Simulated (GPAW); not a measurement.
**MgTe: converging an optical spectrum**

Aim: the cheapest settings that give the static response of MgTe within 1 % of the best run.

Program: GPAW 26.7.0. Level of theory: DFT, PBE, plane-wave PAW (GPAW data sets), scalar-relativistic, RPA, optical limit. Results are calculated unless marked as measured.

Most raw output is cut from this account.

### Step 1. The structure

The structure is cubic, space group F-43m (No. 216). Conventional cell: a = 6.464 Å, b = 6.464 Å, c = 6.464 Å, α = 90.00°, β = 90.00°, γ = 90.00°. Nearest to Te lie 4 Mg at 2.80 Å. Nearest to Mg lie 4 Te at 2.80 Å. Farther neighbours and most contacts between anions are not listed.

As a file:

```
Te Mg
1.0
     0.00000    3.23200    3.23200
     3.23200    0.00000    3.23200
     3.23200    3.23200    0.00000
Te Mg
1 1
Cartesian
  1.6160 1.6160 1.6160
  0.0000 0.0000 0.0000
```

### Step 2. Ground state

First the ground state: is it a metal or has it a gap?

The input, gs.py:

```python
from ase import Atoms
from ase.dft.bandgap import bandgap
from gpaw import GPAW, PW, FermiDirac

atoms = Atoms(['Te', 'Mg'],
              cell=[[0.000000000000, 3.231998823900, 3.231998823900],
                    [3.231998823900, 0.000000000000, 3.231998823900],
                    [3.231998823900, 3.231998823900, 0.000000000000]],
              scaled_positions=[[0.250000000000, 0.250000000000, 0.250000000000],
                                [0.000000000000, 0.000000000000, 0.000000000000]],
              pbc=[True, True, True])
atoms.calc = GPAW(mode=PW(500), xc='PBE', kpts={'size': (6, 6, 6), 'gamma': True},
                  occupations=FermiDirac(0.05), maxiter=150, txt='gs.txt')
print('energy (eV)', atoms.get_potential_energy())
print('Fermi level (eV)', atoms.calc.get_fermi_level())
print('valence electrons', atoms.calc.get_number_of_electrons())
print('gap (eV)', bandgap(atoms.calc, output=None)[0])
print('direct gap (eV)', bandgap(atoms.calc, direct=True, output=None)[0])
atoms.calc.write('gs.gpw')
```

Launch:

```console
$ OMP_NUM_THREADS=1 python gs.py
```

Run time: 5.5 s. Hardware: 1 thread of Arm Neoverse V2, shared host; peak memory 0.14 GiB.

There is a gap, 2.43 eV on this mesh (points off the mesh can give less), so no carriers' term is needed.

### Step 3. Bands for the response

The response needs many more empty bands than the density does.

The input, nscf.py:

```python
from ase.dft.bandgap import bandgap
from gpaw import GPAW, FermiDirac

calc = GPAW('gs.gpw').fixed_density(kpts={'size': (9, 9, 9), 'gamma': True}, nbands=67, convergence={'bands': 61},
                                    occupations=FermiDirac(0.001), txt='nscf.txt')
print('gap (eV)', bandgap(calc, output=None)[0])
print('direct gap (eV)', bandgap(calc, direct=True, output=None)[0])
print('top band over the Fermi level (eV)', min(calc.get_eigenvalues(kpt=k)[60] for k in range(len(calc.get_ibz_k_points()))) - calc.get_fermi_level())
calc.write('full.gpw', mode='all')
```

Launch:

```console
$ OMP_NUM_THREADS=1 python nscf.py
```

Elapsed: 1.7 min, on 1 thread; peak memory 0.22 GiB.

### Step 4. Dielectric function, RPA

Transitions between filled and empty bands, summed over the zone, give the optical response, so mesh, band count and broadening shape it.

The induced potential is part of this response.

The input, df.py:

```python
from gpaw.response.df import DielectricFunction

df = DielectricFunction('full.gpw', frequencies={'type': 'nonlinear', 'domega0': 0.03, 'omega2': 8},
                        ecut=60,
                        eta=0.15,
                        nbands=61,
                        txt='df.txt')
for direction in ['x']:
    df.get_dielectric_function(xc='RPA', direction=direction, filename=f'df_{direction}.csv')
```

Launch:

```console
$ OMP_NUM_THREADS=1 python df.py
```

Elapsed: 10 s, on 1 thread; peak memory 0.32 GiB.

Values under the direct gap are tails of Lorentzian lines. Table of Im ε, E ∥ x by photon energy; read off at these points:

photon energy (eV), Im ε, E ∥ x and a bar:
```
     0.00       0.00 
     0.50       0.03 
     1.00       0.05 
     1.50       0.10 
     2.00       0.19 #
     2.50       0.61 ##
     3.00       1.57 #####
     3.50       2.72 ########
     4.00       4.90 ###############
     4.50       8.30 #########################
     4.70       9.99 ##############################
     5.00       8.23 #########################
     5.50       6.06 ##################
     6.00       4.95 ###############
     6.50       4.92 ###############
     7.00       3.87 ############
     7.50       3.13 #########
     8.00       2.61 ########
     8.50       2.35 #######
     9.00       1.87 ######
     9.50       1.43 ####
    10.00       1.15 ###
    10.50       1.08 ###
    11.00       0.75 ##
    11.50       0.47 #
    12.00       0.54 ##
    12.50       0.44 #
    13.00       0.43 #
    13.50       0.37 #
    14.00       0.38 #
    14.50       0.34 #
```

The Im ε, E ∥ x has its highest peak at 4.70 eV. 

### Step 5. K-mesh of the sum at mesh points

A plain sum over mesh points converges slowly, because sharp features of the joint density of states are sampled at few places.

Changes to df.py since step 4:

```diff
@@ -5,3 +5,3 @@
                         eta=0.15,
-                        nbands=61,
+                        nbands=41,
                         txt='df.txt')
```

Each run of this series follows a band step on its own mesh, and only the first axis is run.

```
k-mesh of the sum at mesh points  electronic dielectric constant ε∞, mean over x, y and z (by symmetry where fewer were run)  against the last (%)  curve against the last (%)     time  memory (GiB)
                           4×4×4                                                                                       5.945                +20.28                        55.8     19 s           0.3
                           5×5×5                                                                                       5.342                 +8.07                        38.7     22 s           0.3
                           7×7×7                                                                                       4.994                 +1.04                        19.9     42 s          0.31
                           9×9×9                                                                                       4.943                 +0.00                         0.0  1.9 min          0.32
```

The curve's departure is the area between Im ε of a run and of the last, over the area under the last, as far as both reach. Times are for 1 thread of Arm Neoverse V2, shared host, the bands' step included.

The Im ε has structure finer than the step of the table below, so its rows give means over 0.5 eV, whole bins alone (the curve runs from 0 to 15.0 eV). Peaks (eV: height): 4×4×4 2.43: 4.33, 3.72: 14.7, 4.79: 19.0, 6.12: 7.12, 8.15: 4.93; 7×7×7 4.52: 13.9, 6.02: 6.98; 9×9×9 4.70: 9.99.

The runs together. Table of Im ε by photon energy; means over each step:

```
photon energy (eV)   4×4×4   7×7×7   9×9×9
               0.5  0.0443  0.0267  0.0252
               1.0   0.104  0.0592  0.0554
               1.5   0.219   0.111   0.100
               2.0   0.757   0.263   0.209
               2.5    2.82   0.760   0.553
               3.0    1.31    1.22    1.30
               3.5    7.35    3.43    2.88
               4.0    6.88    4.72    5.46
               4.5    11.4    10.8    8.82
               5.0    11.0    5.85    8.40
               5.5    2.83    5.82    6.29
               6.0    5.01    6.65    5.04
               6.5    3.01    5.34    5.10
               7.0    2.84    4.20    4.14
               7.5    2.07    2.78    3.32
               8.0    3.64    2.37    2.67
               8.5    4.13    2.41    2.25
               9.0    3.12    1.98    1.84
               9.5    1.10    1.55    1.41
              10.0   0.956    1.08    1.16
              10.5   0.841    1.04    1.02
              11.0   0.382   0.657   0.743
              11.5   0.606   0.548   0.513
              12.0   0.230   0.470   0.516
              12.5   0.453   0.456   0.461
              13.0   0.430   0.515   0.444
              13.5   0.475   0.375   0.384
              14.0   0.396   0.388   0.368
              14.5   0.363   0.348   0.354
```

The last two runs still differ by 1.0 %, so the k-mesh of the sum at mesh points isn't converged to 1 % within this series. The curve still moves by 20 % between the last two runs.

### Step 6. Number of bands

Each empty band adds transitions at higher energy and a little to the static response.

Changes to df.py since step 5:

```diff
@@ -5,3 +5,3 @@
                         eta=0.15,
-                        nbands=41,
+                        nbands=12,
                         txt='df.txt')
```

The other runs of the series differ from it in this setting alone.

```
number of bands  electronic dielectric constant ε∞, mean over x, y and z (by symmetry where fewer were run)  against the last (%)     time  memory (GiB)
       12 bands                                                                                       4.843                 -2.01  1.8 min           0.3
       16 bands                                                                                       4.898                 -0.91  1.8 min           0.3
       24 bands                                                                                       4.919                 -0.48  1.8 min          0.31
       40 bands                                                                                       4.934                 -0.18  1.8 min          0.31
       61 bands                                                                                       4.943                 +0.00  1.9 min          0.32
```

Times are for 1 thread of Arm Neoverse V2, shared host, the bands' step included.

The runs together. The Im ε by photon energy; read off at these points:

```
photon energy (eV)  12 bands  24 bands  61 bands
              0.00         0         0         0
              0.20   0.00965   0.00970   0.00977
              0.40    0.0196    0.0197    0.0198
              0.60    0.0300    0.0302    0.0304
              0.80    0.0414    0.0417    0.0420
              1.00    0.0542    0.0545    0.0549
              1.20    0.0690    0.0694    0.0699
              1.40    0.0868    0.0874    0.0880
              1.60     0.110     0.110     0.111
              1.80     0.141     0.142     0.143
              2.00     0.191     0.192     0.194
              2.20     0.301     0.302     0.304
              2.40     0.596     0.598     0.601
              2.60     0.539     0.542     0.545
              2.80     0.723     0.728     0.733
              3.00      1.55      1.56      1.57
              3.20      1.44      1.45      1.46
              3.40      2.02      2.04      2.06
              3.60      3.76      3.81      3.85
              3.68      4.20      4.25      4.28
              3.80      3.54      3.59      3.62
              4.00      4.73      4.84      4.90
```

From 16 bands on, the result stays within 1 % of the last run, at 95 % of its time.

### Step 7. Local-field cutoff

This series holds local fields. The dielectric matrix grows with this cutoff, and its cost grows faster.

The input, df.py:

```python
from gpaw.response.df import DielectricFunction

df = DielectricFunction('full.gpw', frequencies={'type': 'nonlinear', 'domega0': 0.03, 'omega2': 8},
                        ecut=10,
                        eta=0.15,
                        nbands=61,
                        txt='df.txt')
for direction in ['x']:
    df.get_dielectric_function(xc='RPA', direction=direction, filename=f'df_{direction}.csv')
```

The other runs of the series differ from it in this setting alone.

```
local-field cutoff  electronic dielectric constant ε∞, mean over x, y and z (by symmetry where fewer were run)  against the last (%)  main peak (eV)  curve against the last (%)     time  memory (GiB)
             10 eV                                                                                       5.943                +20.46            4.66                        28.4  1.8 min          0.21
             20 eV                                                                                       5.069                 +2.74            4.67                         5.4  1.8 min          0.22
             40 eV                                                                                       4.972                 +0.78            4.69                         1.0  1.9 min          0.27
             60 eV                                                                                       4.943                 +0.18            4.70                         0.2  1.9 min          0.32
            100 eV                                                                                       4.934                 +0.02            4.70                         0.0    2 min          0.93
            150 eV                                                                                       4.934                 +0.00            4.70                         0.0  2.2 min           2.2
```

Times are for 1 thread of Arm Neoverse V2, shared host, the bands' step included.

The runs together. Table of Im ε by photon energy; read off at these points:

```
photon energy (eV)   10 eV   60 eV  150 eV
              0.00       0       0       0
              0.50  0.0327  0.0250  0.0249
              1.00  0.0716  0.0549  0.0547
              1.50   0.128  0.0987  0.0984
              2.00   0.244   0.194   0.193
              2.50   0.711   0.609   0.606
              3.00    1.87    1.57    1.56
              3.50    3.55    2.72    2.70
              4.00    7.15    4.90    4.87
              4.50    12.0    8.30    8.26
              4.65    13.8    9.84    9.80
              4.70    13.6    9.99    9.96
              5.00    10.9    8.23    8.21
              5.50    8.34    6.06    6.06
              6.00    7.95    4.95    4.95
              6.50    6.49    4.92    4.92
              7.00    4.02    3.87    3.88
              7.50    3.15    3.13    3.13
              8.00    2.21    2.61    2.61
              8.50    1.99    2.35    2.35
              9.00    1.50    1.87    1.87
              9.50    1.17    1.43    1.43
             10.00   0.930    1.15    1.15
             10.50   0.797    1.08    1.08
             11.00   0.562   0.748   0.748
             11.50   0.415   0.468   0.468
             12.00   0.517   0.536   0.535
             12.50   0.469   0.440   0.439
             13.00   0.430   0.430   0.430
             13.50   0.397   0.372   0.372
             14.00   0.416   0.376   0.376
             14.50   0.436   0.342   0.342
```

From 40 eV on, the result stays within 1 % of the last run, at 82 % of its time. The whole curve is within 5 % from 40 eV on. The first run holds no local fields at all, since the cutoff lies under the shortest reciprocal vector.

### Step 8. Results

* k-mesh of the sum at mesh points: not converged (4.943, 1.9 min)
* number of bands: 16 bands (4.898, 1.8 min)
* local-field cutoff: 40 eV (4.972, 1.9 min)

**Reading.** Settings that hold the static response within 1 %: local-field cutoff: 40 eV; number of bands: 16 bands. Not converged here: k-mesh of the sum at mesh points. The static response is most sensitive to the local-field cutoff, where the cheapest run is off by 20.5 %. For the whole curve within 5 %: local-field cutoff: 40 eV. Converging each setting alone doesn't prove that they hold together. Convergence concerns the numerics only. Excitons and phonon-assisted transitions are missing; PBE gaps are as a rule too small, which pulls the onset down and ε∞ up. Spin-orbit coupling is left out although heavy atoms are present. The sum runs over mesh points, so small or evenly spaced maxima can still be ripples of the mesh.

[Machine, clock and banner lines and Python warnings are left out of the logs.]

[Logs are printed without paths, hosts, clocks, repeated set-up lines and the standing remarks that a program may print on its own settings, such as how far it seeks lower states.]

[Hosts, paths, dates, database ids (printed as entryN), source tags and the programs' standing remarks are cut or masked in the printed files.]
